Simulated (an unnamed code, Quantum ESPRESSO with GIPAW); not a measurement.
# Shieldings and field gradients in KSO2F

Wanted: NMR shieldings and quadrupolar couplings for each site of KSO2F.

Program: Quantum ESPRESSO with GIPAW 8.0dev (patched build). Level of theory: DFT, PBEsol, plane-wave PAW (pslibrary 1.0.0 recipes), scalar-relativistic, GIPAW; a patched development version of the program. Results are calculated unless marked as measured.

This is a report of a sequence of runs, with most program output left out.

## (1) The structure

It takes space group P2_1/m (No. 11, monoclinic). Conventional cell: a = 4.585 Å, b = 5.731 Å, c = 6.915 Å, α = 90.00°, β = 107.31°, γ = 90.00°. Nearest to K lie 3 F at 2.81 to 3.14 Å and 6 O at 2.82 to 2.92 Å. Nearest to S lie 2 O at 1.48 Å and 1 F at 1.78 Å. F has 2 S at 1.78 to 2.88 Å and 3 K at 2.81 to 3.14 Å nearest. Nearest to O lie 1 S at 1.48 Å and 3 K at 2.82 to 2.92 Å. Farther neighbours and most contacts between anions are not listed.

The cell is an entry of the Crystallography Open Database; it need not be the form that is stable at ambient conditions.

This structure had its atoms and cell relaxed beforehand (DFT, PBEsol, plane-wave PAW, default files (PAW set soft_2), scalar-relativistic, the unnamed code), starting from the database entry, since shieldings follow bond lengths closely.

## (2) Self-consistent run

GIPAW is a response on top of the ground state, so the wavefunctions come first. Their errors pass straight into the induced current, hence the tight threshold. No empty states are asked for: the response is solved without them. The mesh has a spacing of 0.37 Å⁻¹ at most. The PAW files were made with ld1.x from the pslibrary 1.0.0 recipes, with GIPAW reconstruction switched on (the recipe of F slightly mended, as the packaged one fails to give a sound file).

File scf.in:

```
&control
  calculation = 'scf'
  prefix = 'x'
  outdir = './tmp/'
  pseudo_dir = './'
/
&system
  ibrav = 0
  nat = 10
  ntyp = 4
  ecutwfc = 55
  ecutrho = 330
  nbnd = 34
/
&electrons
  conv_thr = 1.0d-10
  mixing_beta = 0.7
  electron_maxstep = 100
/
ATOMIC_SPECIES
  K 39.098 K.pbesol-spn-kjpaw_psl.1.0.0-gipaw.UPF
  S 32.060 S.pbesol-n-kjpaw_psl.1.0.0-gipaw.UPF
  F 18.998 F.pbesol-n-kjpaw_psl.1.0.0-gipaw.UPF
  O 15.999 O.pbesol-n-kjpaw_psl.1.0.0-gipaw.UPF
CELL_PARAMETERS angstrom
  4.58489997 0.00000000 0.01036866
  0.00000000 5.73123517 -0.00000000
  -2.07211692 -0.00000000 6.59701611
ATOMIC_POSITIONS crystal
  K 0.16062012 0.25000000 0.29285387
  K 0.83937988 0.75000000 0.70714613
  S 0.39940156 0.25000000 0.82247644
  S 0.60059844 0.75000000 0.17752356
  F 0.80613751 0.25000000 0.88468470
  F 0.19386249 0.75000000 0.11531530
  O 0.66673557 0.53718340 0.30470860
  O 0.33326443 0.03718340 0.69529140
  O 0.33326443 0.46281660 0.69529140
  O 0.66673557 0.96281660 0.30470860
K_POINTS automatic
  4 3 3 1 1 1
```

On the command line:

```console
mpirun -np 4 pw.x -nk 4 -in scf.in > scf.out
```

It converged in 33 cycles to an estimated accuracy of 7e-11 Ry, on 12 irreducible k-points.

## (3) Magnetic response

A uniform field breaks periodicity, so gipaw.x applies it as a wave of small q and takes the limit. It solves for the first-order states, builds the induced current and gets the field at each nucleus by Biot–Savart; the PAW spheres add what the smooth waves miss near the nuclei. pawproj makes the reconstruction use the PAW data sets' own projectors.

File nmr.in:

```
&inputgipaw
  job = 'nmr'
  prefix = 'x'
  tmp_dir = './tmp/'
  restart_mode = 'from_scratch'
  verbosity = 'low'
  q_gipaw = 0.01
  spline_ps = .true.
  conv_threshold = 1.0d-11
  use_nmr_macroscopic_shape = .false.
  pawproj(1) = .true.
  pawproj(2) = .true.
  pawproj(3) = .true.
  pawproj(4) = .true.
/
```

On the command line:

```console
mpirun -np 4 gipaw.x -in nmr.in > nmr.out
```

The f-sum rule is met to 0.0087 of 67.5 (0.01 %). Converged shieldings require that this miss be small, but a small miss does not prove them.

From the symmetric part of each tensor, with principal values σ11 ≤ σ22 ≤ σ33: σ_iso is their mean, the span is σ33 − σ11 and the skew 3(σ_iso − σ22)/span. (gipaw.x prints an anisotropy in another convention.)

| site | atom no. | atoms in cell | σ_iso (ppm) | span (ppm) | skew |
| --- | --- | --- | --- | --- | --- |
| K | 1 | 2 | 1200.6 | 23.5 | 0.13 |
| S | 3 | 2 | -169.4 | 335.3 | -0.39 |
| F | 5 | 2 | 16.6 | 445.8 | 0.88 |
| O | 7 | 4 | -38.3 | 245.0 | -0.47 |

The macroscopic shape term is switched off. For a spherical sample the valence susceptibility of this run would add about 7 ppm to every site, a rough estimate, since the susceptibility converges slowly and lacks part of the PAW terms. Differences within the crystal don't depend on it, but shieldings of different compounds can't be compared to better than a few ppm without it.

In this run the largest span is that of F (site symmetry m), with principal values -140.7, -114.6 and 305.1 ppm. On F the most shielded direction lies 5° off its short bond to S: a field along the bond can't mix the bonding orbital with those across it, so the paramagnetic term is smallest there.

## (4) Field gradients

17O, 39K and 33S have a quadrupole moment, which couples to the field gradient and broadens the lines. The gradient is a property of the ground-state density and needs no response; it is taken from a second code that counts the whole PAW charge. C_Q = eQV_zz/h, with Q = -0.02558 barn for 17O, 0.0603 barn for 39K, -0.0694 barn for 33S.

This step: DFT, PBEsol, plane-wave PAW, default files (PAW set soft_2), scalar-relativistic, field gradients (unnamed code), on the same atoms.

File input.yaml:

```yaml
crystal:
  lattice:
    - [4.584899973, 0.0, 0.0103686583]
    - [0.0, 5.7312351656, 0.0]
    - [-2.0721169152, 0.0, 6.5970161069]
  atoms:
    - { symbol: K, position: [0.1606201155, 0.25, 0.2928538702] }
    - { symbol: K, position: [0.8393798845, 0.75, 0.7071461298] }
    - { symbol: S, position: [0.3994015637, 0.25, 0.8224764413] }
    - { symbol: S, position: [0.6005984363, 0.75, 0.1775235587] }
    - { symbol: F, position: [0.8061375138, 0.25, 0.8846847018] }
    - { symbol: F, position: [0.1938624862, 0.75, 0.1153152982] }
    - { symbol: O, position: [0.666735572, 0.5371833999, 0.3047086025] }
    - { symbol: O, position: [0.333264428, 0.0371833999, 0.6952913975] }
    - { symbol: O, position: [0.333264428, 0.4628166001, 0.6952913975] }
    - { symbol: O, position: [0.666735572, 0.9628166001, 0.3047086025] }
kpoints:
  mp_grid: { grid: [4, 3, 3] }
scf:
  occupations: { method: fixed }
hamiltonian:
  xc: pbesol
output:
  forces: false
  stress: false
  efg: { quadrupole_moments_barn: { K: 0.0603, S: -0.0694, O: -0.02558 } }
```

On the command line:

```console
dft run input.yaml --threads 4 --pin off --max-ram 8192MiB --backend cpu --events-out ev --progress --plain --runs-dir out
```

The job ended after 1.3 s (4 threads; peak memory 0.73 GiB).

gipaw.x (job efg) gives them too; on PAW files it lacks the augmentation charge of neighbouring atoms. V_zz in 10²¹ V/m²:

| site | unnamed code | gipaw.x | η_Q, first | η_Q, second |
| --- | --- | --- | --- | --- |
| K | -0.924 | -0.977 | 0.00 | 0.01 |
| S | -20.536 | -20.691 | 0.72 | 0.74 |
| F | 16.163 | 16.241 | 0.04 | 0.04 |
| O | 9.249 | 8.755 | 0.62 | 0.67 |

Gradients over 0.05 agree within 6 %.

The coupling of 33S on S (spin 3/2, C_Q 34.46 MHz) is strong: ν_Q = 3C_Q/[2I(2I−1)] reaches 56 % of the Zeeman splitting at 9.4 T. Second-order theory fails there; such lines are recorded static at high field, or by NQR.

## (5) NMR parameters by site

Covalently bonded atoms count as neighbours within 1.18 times the sum of their radii. Otherwise a cation's neighbours lie within 1.2 times its shortest bond (1.3 for large cations, each anion's radius taken off where they differ), and an anion's are the cations that count it.

| site | atom no. | atoms in cell | surroundings | bonds (Å) | σ_iso (ppm) | C_Q (MHz) | η_Q |
| --- | --- | --- | --- | --- | --- | --- | --- |
| K | 1 | 2 | KF3O6 | 2.81 to 3.14 | 1200.6 | -1.35 | 0.00 |
| S | 3 | 2 | SFO2 | 1.48 to 1.78 | -169.4 | 34.5 | 0.72 |
| F | 5 | 2 | bound to SK3 | 1.78 to 3.14 | 16.6 | - | - |
| O | 7 | 4 | non-bridging on S; 4 neighbours | 1.48 to 2.92 | -38.3 | -5.72 | 0.62 |

Simulated spectrum: 19F MAS at 100 kHz, 20 T (801.6 MHz), lines broadened by 2 ppm; the axis counts ppm from the isotropic position of F, as −Δσ; rigid lattice, with dipolar and J couplings left out. Its lines over 1.5 % of the strongest:

| offset (ppm) | area |
| --- | --- |
| 249.5 | 0.06 |
| 124.8 | 0.61 |
| 0.0 | 1.00 |
| -124.8 | 0.29 |
| -249.5 | 0.18 |
| -374.3 | 0.03 |

Spinning sidebands lie 124.8 ppm apart.

Simulated spectrum: 17O fast MAS, 9.4 T (54.3 MHz), central transition to second order, lines broadened by 2.5 ppm; the axis counts ppm from the isotropic position of O, as −Δσ; rigid lattice, with dipolar and J couplings and satellite transitions left out.

(offset (ppm), intensity): (13.4, 0.00), (7.0, 0.00), (0.6, 0.01), (-5.9, 0.25), (-11.8, 0.28), (-18.3, 0.29), (-24.7, 0.31), (-30.7, 0.33), (-37.1, 0.37), (-43.5, 0.40), (-49.5, 0.45), (-55.9, 0.54), (-62.4, 0.79), (-68.8, 0.59), (-74.7, 0.54), (-81.2, 0.55), (-87.6, 0.60), (-93.6, 0.86), (-95.1, 1.00), (-100.0, 0.38), (-106.5, 0.30), (-112.4, 0.27), (-118.8, 0.24), (-125.3, 0.22), (-131.7, 0.21), (-137.7, 0.19), (-144.1, 0.19), (-150.6, 0.08), (-156.5, 0.07), (-162.9, 0.07), (-169.4, 0.06), (-175.3, 0.06), (-181.8, 0.00), (-188.2, 0.00), (-194.2, 0.00)

Most prominent maxima (ppm: height): -62.4: 0.79, -95.1: 1.00.

## (6) Result

Each row names what was changed: another q tests the long-wave limit; another mesh tests the sampling of the zone.

Changes of σ_iso (ppm) against the run above (PBEsol, cutoffs 55 and 330 Ry, mesh 4×3×3).

| run | f-sum miss | K | S | F | O |
| --- | --- | --- | --- | --- | --- |
| q_gipaw 0.03 | 0.0096 | -0.2 | +0.5 | +0.1 | +0.1 |
| mesh 5×4×4 | 0.0094 | -0.2 | -0.3 | -0.1 | -0.4 |

The largest move is +0.5 ppm, on S, from q_gipaw 0.03.

## (7) What goes wrong with a poor setting

For contrast, the same job on a spoilt input.

scf.in: that of step 2 with these lines changed.

```diff
@@ -15,3 +15,3 @@
 &electrons
-  conv_thr = 1.0d-10
+  conv_thr = 1.0d-05
   mixing_beta = 0.7
```

On the command line:

```console
mpirun -np 4 pw.x -nk 4 -in scf.in > scf.out
```

This SCF reached its threshold; then the response:

nmr.in is that of step 3.

On the command line:

```console
mpirun -np 4 gipaw.x -in nmr.in > nmr.out
```

The run ends without an error, but the fault (a loose SCF threshold) moves σ_iso of S by +0.1 ppm (both without the shape term); the f-sum rule is missed by 0.0071 electrons. Here the result hardly suffers, which can't be known without the sound run. Errors of the ground-state wavefunctions pass into the induced current.

## (8) Summary of results

```json
{
 "19F shielding without shape term": "16.6 ppm",
 "17O shielding without shape term": "-38.3 ppm",
 "17O size of C_Q": "5.72 MHz",
 "39K shielding without shape term": "1200.6 ppm",
 "39K size of C_Q": "1.35 MHz",
 "33S shielding without shape term": "-169.4 ppm",
 "33S size of C_Q": "34.46 MHz"
}
```

**Reading.** 19F has one site (bound to SK3), with isotropic shielding 16.6 ppm (shape term left out). A shift needs a reference, δ = σ_ref − σ, fixed on measured compounds; for 19F of this kind at this level too few were at hand, or they scattered too widely about a line, so none is given. Going to mesh 5×4×4 changes no isotropic shielding by more than 0.43 ppm, so the main run is converged in that respect. A higher cutoff was not carried through on these files. In PBE checks against another PAW code, field gradients made this way came out 2 to 6 % larger on O (three silicas and corundum) and 10 % smaller on Al (corundum alone). This build of gipaw.x prints that it is not audited and that its numbers are no references by themselves. It also reports spline_ps as false although the input sets it; why was not traced.

[Logs are printed without paths, hosts, clocks, repeated set-up lines and the standing remarks that a program may print on its own settings, such as how far it seeks lower states.]

[Hosts, paths, dates, database ids (printed as entryN), source tags and the programs' standing remarks are cut or masked in the printed files.]

[Where no reference line passes its bar on scatter, no shift is given, so a measured shift of this compound may stand uncompared.]
